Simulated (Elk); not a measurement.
**Collinear magnetic orders of CaMn2As2 with Elk**

Does CaMn2As2 prefer parallel or opposed moments, or none?

Method: PBE; all-electron APW+lo, Dirac cores, scalar-relativistic bands, in Elk 11.2.3 (patched build).

**1. The structure**

It takes space group P-3m1 (No. 164, trigonal). The conventional cell has a = 4.000 Å, b = 4.000 Å, c = 6.996 Å, α = 90.00°, β = 90.00°, γ = 120.00°. Nearest to Ca lie 6 As at 2.99 Å. Mn has 4 As at 2.41 to 2.44 Å nearest. Nearest to As lie 4 Mn at 2.41 to 2.44 Å and 3 Ca at 2.99 Å. Farther neighbours are not listed.

The cell comes from a database of computed structures and need not be the stable phase.

**2. Start 1: ferro ++**

Parallel moments need no larger cell; this start tests for a ferromagnetic state only.

The last three numbers of an atom's line are a seed field in its sphere. It points against the wanted moment and shrinks by the factor reducebf each loop.

File elk.in:

```
tasks
  0
  33
  73

xctype
  20

reducebf
  0.5

epsengy
  1e-05

maxscl
  100

rgkmax
  7.0

nempty
  12

swidth
  0.003

lmaxi
  3

spinpol
  .true.

sppath
  './'

avec
  7.55954268301 0.00000000000 0.00000000000
  -3.77977134160 6.54675600446 0.00000000000
  0.00000000000 0.00000000000 13.21964524523

atoms
  3
  'Ca.in'
  1
  0.0000000000 0.0000000000 0.0000000000   0.000000 0.000000 0.000000
  'Mn.in'
  2
  0.3333333300 0.6666666700 0.6158690000   0.000000 0.000000 -0.262500
  0.6666666700 0.3333333300 0.3841310000   0.000000 0.000000 -0.262500
  'As.in'
  2
  0.6666666700 0.3333333300 0.7290990000   0.000000 0.000000 0.000000
  0.3333333300 0.6666666700 0.2709010000   0.000000 0.000000 0.000000

ngridk
  8 8 4

plot3d
  0 0 0
  1 0 0
  0 1 0
  0 0 1
  21 21 35
```

Command:

```console
OMP_NUM_THREADS=4 elk
```

Numbers of over 12 decimals in the logs are rounded to 6 here.

Output:

```text
Warning(gndstate): core states of species 3 leak from the muffin-tin :   0.3479704216E-03

--- INFO.OUT ---
┌─────────────────────────┐
│ Elk code version 11.2.3 │
└─────────────────────────┘

All units are atomic (Hartree, Bohr, etc.)

┌─────────────────────────────────────────────────┐
│ Ground-state run starting from atomic densities │
└─────────────────────────────────────────────────┘

Lattice vectors :
   7.559542683       0.000000000       0.000000000
  -3.779771342       6.546756004       0.000000000
   0.000000000       0.000000000       13.21964525

Reciprocal lattice vectors :
  0.8311594458      0.4798701298      -0.000000000
   0.000000000      0.9597402596       0.000000000
   0.000000000      -0.000000000      0.4752915219

Unit cell volume      :    654.2466078
Brillouin zone volume :   0.3791387078

Muffin-tin inner radius fraction :   0.1000000000E-01

Nuclei treated as point charges

Species : 1 (Ca)
 parameters loaded from : Ca.in
 name : calcium
 nuclear charge    :   -20.00000000
 electronic charge :    20.00000000
 atomic mass :    73057.72475
 muffin-tin radius :    2.400000000
 number of radial points in muffin-tin :    993
 inner part over the whole radius :   0.9970789793E-02
 number on inner part of muffin-tin    :    698
 approximate nuclear radius :   0.6614485811E-04
 number of mesh points to nuclear radius :    321
 atomic positions (lattice), magnetic fields (Cartesian) :
  1 :   0.00000000  0.00000000  0.00000000    0.00000000  0.00000000  0.00000000

Species : 2 (Mn)
 parameters loaded from : Mn.in
 name : manganese
 nuclear charge    :   -25.00000000
 electronic charge :    25.00000000
 atomic mass :    100145.9370
 muffin-tin radius :    2.255177290
 number of radial points in muffin-tin :    993
 inner part over the whole radius :   0.9980764890E-02
 number on inner part of muffin-tin    :    699
 approximate nuclear radius :   0.7074591925E-04
 number of mesh points to nuclear radius :    331
 atomic positions (lattice), magnetic fields (Cartesian) :
  1 :   0.33333333 -0.33333333 -0.38413100    0.00000000  0.00000000 -0.26250000
  2 :  -0.33333333  0.33333333  0.38413100    0.00000000  0.00000000 -0.26250000

Species : 3 (As)
 parameters loaded from : As.in
 name : arsenic
 nuclear charge    :   -33.00000000
 electronic charge :    33.00000000
 atomic mass :    136573.7220
 muffin-tin radius :    2.255177290
 number of radial points in muffin-tin :    993
 inner part over the whole radius :   0.9886192923E-02
 number on inner part of muffin-tin    :    701
 approximate nuclear radius :   0.7712558785E-04
 number of mesh points to nuclear radius :    343
 atomic positions (lattice), magnetic fields (Cartesian) :
  1 :  -0.33333333  0.33333333 -0.27090100    0.00000000  0.00000000  0.00000000
  2 :   0.33333333 -0.33333333  0.27090100    0.00000000  0.00000000  0.00000000

Total number of atoms per unit cell :    5
Total muffin-tin volume :    250.0780833
 ratio of muffin-tin to unit cell volume :   0.3822382574

Spin treatment :
 spin-polarised
 global magnetic field (Cartesian) :    0.000000000       0.000000000       0.000000000
 collinear magnetisation in z-direction

Number of Bravais lattice symmetries :   24
Number of crystal symmetries         :   12
Crystal has inversion symmetry
Real symmetric eigensolver will be used

k-point grid :      8     8     4
k-point offset :    0.000000000       0.000000000       0.000000000
k-point set is reduced with full crystal symmetry group
Total number of k-points :       35

Muffin-tin radius times maximum |G+k| :    7.000000000
 using average radius
Maximum |G+k| for APW functions       :    3.064608292
Maximum (1/2)|G+k|²                   :    4.695911992
Maximum |G| for potential and density :    12.00000000
Constant for pseudocharge density :    7
 order of it for each species :   14  14  14
 order of it for pair densities of each species (exact exchange by exxq0 0: 14) :   11   9   9
Radial integration step length :    1

G-vector grid sizes :     30    30    54
Number of G-vectors :    19113

Maximum angular momentum used for
 APW functions            :    8
 outer part of muffin-tin :    6
 inner part of muffin-tin :    3

Total nuclear charge    :   -136.0000000
Total core charge       :    66.00000000
Total valence charge    :    70.00000000
Total excess charge     :    0.000000000
Total electronic charge :    136.0000000

Effective Wigner radius, rₛ :    1.047220143

Number of empty states         :     60
Total number of valence states :    192
Total number of core states    :     66

Third-order local-orbitals added for an l without core states : T
Total number of local-orbitals :     94

Exchange-correlation functional :     20     0     0
 Perdew-Burke-Ernzerhof, Phys. Rev. Lett. 77, 3865 (1996)
 gradient requirement :    1
 generalised gradient approximation (GGA)

Smearing type :    3
 Fermi-Dirac
Smearing width :   0.3000000000E-02
Effective electronic temperature (K) :    947.3250744

Mixing type :    3
 Broyden mixing, J. Phys. A: Math. Gen. 17, L317 (1984)

Kohn-Sham potential initialised from atomic data

┌──────────────────────────────┐
│ Self-consistent loop started │
└──────────────────────────────┘

┌─────────────────┐
│ Loop number : 1 │
└─────────────────┘

Energies :
 Fermi                       :     0.128913
 sum of occupied eigenvalues :     -4365.0062927346
 electron kinetic            :      7657.7283841626
 core electron kinetic       :      7009.7543109532
 Coulomb                     :     -14869.654585376
 Coulomb potential           :     -11600.600368441
 nuclear-nuclear             :     -990.21591542417
 electron-nuclear            :     -16184.347394653
 Hartree                     :      2304.9087247019
 Madelung                    :     -9069.3544011552
 xc potential                :     -421.90198251345
 xc effective B-field        :    -0.230763
 external B-field            :      0.000000
 exchange                    :     -302.67405534335
 correlation                 :     -6.347486
 electron entropic           :    -0.27022868587643E-02
 total energy                :     -7520.9504449589
 (external B-field energy excluded from total)

Density of states at Fermi energy :    87.39963632
 (states/Hartree/unit cell)

Estimated indirect band gap :   0.5105752660E-03
 from k-point 31 to k-point 35
Estimated direct band gap   :   0.4960194550E-02
 at k-point 25

Charges :
 core                        :    66.00000000
 valence                     :    70.00000000
 interstitial                :    7.882854905
 muffin-tins (core leakage)
  species : 1 (Ca)
   atom 1                    :    18.12713744     ( -0.1988742522E-06)
  species : 2 (Mn)
[...]
atom 2                    :    2.426609192
  species : 3 (As)
   atom 1                    :  -0.8743534757E-01
   atom 2                    :  -0.8743534757E-01
 total in muffin-tins        :    4.673075741
 total moment                :    4.809138047

┌─────────────────┐
│ Loop number : 2 │
└─────────────────┘

Energies :
 Fermi                       :     0.130998
 sum of occupied eigenvalues :     -4364.8147404132
 electron kinetic            :      7660.5751634617
 core electron kinetic       :      7011.2355643913
 Coulomb                     :     -14869.402573246
 Coulomb potential           :     -11601.115039367
 nuclear-nuclear             :     -990.21591542417
 electron-nuclear            :     -16183.320078033
 Hartree                     :      2304.1334202112
 Madelung                    :     -9068.8450535627
 xc potential                :     -424.06063628456
 xc effective B-field        :    -0.231476
 external B-field            :      0.000000
 exchange                    :     -302.63815039321
 correlation                 :     -6.347163
 electron entropic           :    -0.27409550645640E-02
 total energy                :     -7517.8154643267
 (external B-field energy excluded from total)

Density of states at Fermi energy :    88.83837157
 (states/Hartree/unit cell)

Estimated indirect band gap :   0.5885908560E-04
 from k-point 31 to k-point 10
Estimated direct band gap   :   0.4443426269E-02
 at k-point 25

Charges :
 core                        :    66.00000000
 valence                     :    70.00000000
 interstitial                :    7.910775024
 muffin-tins (core leakage)
  species : 1 (Ca)
   atom 1                    :    18.13397192     ( -0.1988731242E-06)
  species : 2 (Mn)
   atom 1                    :    23.82345836     ( -0.2210935595E-06)
   atom 2                    :    23.82345836     ( -0.2210935595E-06)
  species : 3 (As)
   atom 1                    :    31.15416816     (  0.3559568506E-03)
   atom 2                    :    31.15416816     (  0.3559568506E-03)
 total in muffin-tins        :    128.0892250
 total calculated charge     :    135.9987904
 total charge                :    136.0000000
 error                       :   0.1209604570E-02

Moments :
 interstitial                :   0.1406146550
 muffin-tins
  species : 1 (Ca)
   atom 1                    :  -0.5195505034E-02
  species : 2 (Mn)
   atom 1                    :    2.429901687
   atom 2                    :    2.429901687
  species : 3 (As)
   atom 1                    :  -0.8667024043E-01
   atom 2                    :  -0.8667024043E-01
 total in muffin-tins        :    4.681267388
 total moment                :    4.821882043

RMS change in Kohn-Sham potential (target) :    4.399724846     (  0.1000000000E-05)
Absolute change in total energy (target)   :    3.134980632     (  0.1000000000E-04)

[... loops 3 to 22 left out ...]

┌──────────────────┐
│ Loop number : 23 │
└──────────────────┘

Energies :
 Fermi                       :     0.241460
 sum of occupied eigenvalues :     -4351.6115445899
 electron kinetic            :      7655.8806351394
 core electron kinetic       :      7009.3756683769
 Coulomb                     :     -14867.174478941
 Coulomb potential           :     -11606.485903020
 nuclear-nuclear             :     -990.21591542417
 electron-nuclear            :     -16173.332075928
 Hartree                     :      2296.3735124113
 Madelung                    :     -9063.9315274305
 xc potential                :     -400.74314192687
 xc effective B-field        :    -0.263135
 external B-field            :      0.000000
 exchange                    :     -302.32630467144
 correlation                 :     -6.343368
 electron entropic           :    -0.29457687744351E-02
 total energy                :     -7519.9664621376
 (external B-field energy excluded from total)

Density of states at Fermi energy :    96.92724040
 (states/Hartree/unit cell)

Estimated indirect band gap :   0.1378318960E-02
 from k-point 32 to k-point 3
Estimated direct band gap   :   0.2077783163E-02
 at k-point 35

Charges :
 core                        :    66.00000000
 valence                     :    70.00000000
 interstitial                :    8.250410382
 muffin-tins (core leakage)
  species : 1 (Ca)
   atom 1                    :    18.19750562     ( -0.1987608229E-06)
  species : 2 (Mn)
   atom 1                    :    23.54152851     ( -0.2210935843E-06)
   atom 2                    :    23.54152851     ( -0.2210935843E-06)
  species : 3 (As)
   atom 1                    :    31.23451349     (  0.3479704252E-03)
   atom 2                    :    31.23451349     (  0.3479704252E-03)
 total in muffin-tins        :    127.7495896
 total calculated charge     :    135.9988328
 total charge                :    136.0000000
 error                       :   0.1167175494E-02

Moments :
 interstitial                :   0.2777713036
 muffin-tins
  species : 1 (Ca)
   atom 1                    :  -0.3441670930E-02
  species : 2 (Mn)
   atom 1                    :    2.569633747
   atom 2                    :    2.569633747
  species : 3 (As)
   atom 1                    :  -0.1043421167
   atom 2                    :  -0.1043421167
 total in muffin-tins        :    4.927141589
 total moment                :    5.204912893

RMS change in Kohn-Sham potential (target) :   0.7717428236E-07 (  0.1000000000E-05)
Absolute change in total energy (target)   :   0.8235942914E-05 (  0.1000000000E-04)

Convergence targets achieved

┌──────────────────┐
│ Loop number : 24 │
└──────────────────┘

Energies :
 Fermi                       :     0.241460
 sum of occupied eigenvalues :     -4351.6115458714
 electron kinetic            :      7655.8806358231
 core electron kinetic       :      7009.3756690982
 Coulomb                     :     -14867.174479351
 Coulomb potential           :     -11606.485900835
 nuclear-nuclear             :     -990.21591542417
 electron-nuclear            :     -16173.332079035
 Hartree                     :      2296.3735151081
 Madelung                    :     -9063.9315289337
 xc potential                :     -400.74314707683
 xc effective B-field        :    -0.263134
 external B-field            :      0.000000
 exchange                    :     -302.32630447601
 correlation                 :     -6.343368
 electron entropic           :    -0.29457678505396E-02
 total energy                :     -7519.9664617030
 (external B-field energy excluded from total)

Density of states at Fermi energy :    96.92724420
 (states/Hartree/unit cell)

Estimated indirect band gap :   0.1378357562E-02
 from k-point 32 to k-point 3
Estimated direct band gap   :   0.2077913545E-02
 at k-point 35

Charges :
 core                        :    66.00000000
 valence                     :    70.00000000
 interstitial                :    8.250410198
 muffin-tins (core leakage)
  species : 1 (Ca)
   atom 1                    :    18.19750561     ( -0.1987614180E-06)
  species : 2 (Mn)
   atom 1                    :    23.54152868     ( -0.2210934635E-06)
   atom 2                    :    23.54152868     ( -0.2210934635E-06)
  species : 3 (As)
   atom 1                    :    31.23451341     (  0.3479704216E-03)
   atom 2                    :    31.23451341     (  0.3479704216E-03)
 total in muffin-tins        :    127.7495898
 total calculated charge     :    135.9988328
 total charge                :    136.0000000
 error                       :   0.1167175658E-02

Moments :
 interstitial                :   0.2777734691
 muffin-tins
  species : 1 (Ca)
   atom 1                    :  -0.3440942065E-02
  species : 2 (Mn)
   atom 1                    :    2.569630925
   atom 2                    :    2.569630925
  species : 3 (As)
   atom 1                    :  -0.1043421831
   atom 2                    :  -0.1043421831
 total in muffin-tins        :    4.927136543
 total moment                :    5.204910012

┌──────────────────────────────┐
│ Self-consistent loop stopped │
└──────────────────────────────┘

Warning : core states of species 3 leak from the muffin-tin :   0.3479704216E-03

Wrote STATE.OUT
```

Run time: 4.9 min. Hardware: 4 threads of Arm Neoverse V2, shared host; peak memory 0.5 GiB.

Spin moment in the muffin-tin sphere by atom:

```tsv
atom	spin moment in the muffin-tin sphere (μB)
Ca1	0.00
Mn2	2.57
Mn3	2.57
As4	-0.10
As5	-0.10
```

Numbers from this step:

| Item | Value |
| --- | --- |
| density of states at the Fermi level | 3.562 states/eV/cell |
| moment between the spheres | 0.2778 μB |
| magnetization | 5.205 μB |
| final state | ferromagnetic |

After 24 cycles the largest moment stands at 2.57 μB.

[end of part 1 of 3]

[Logs and program files are shortened in this print: banners, set-up blocks, solver, clock and traceback lines can be left out without a mark of their own.]

[Logs are printed without paths, hosts, clocks, repeated set-up lines and the standing remarks that a program may print on its own settings, such as how far it seeks lower states.]

[Hosts, paths, dates, database ids (printed as entryN), source tags and the programs' standing remarks are cut or masked in the printed files.]

[Where a cell is said to come from a database of computed structures, the database is the Materials Project.]
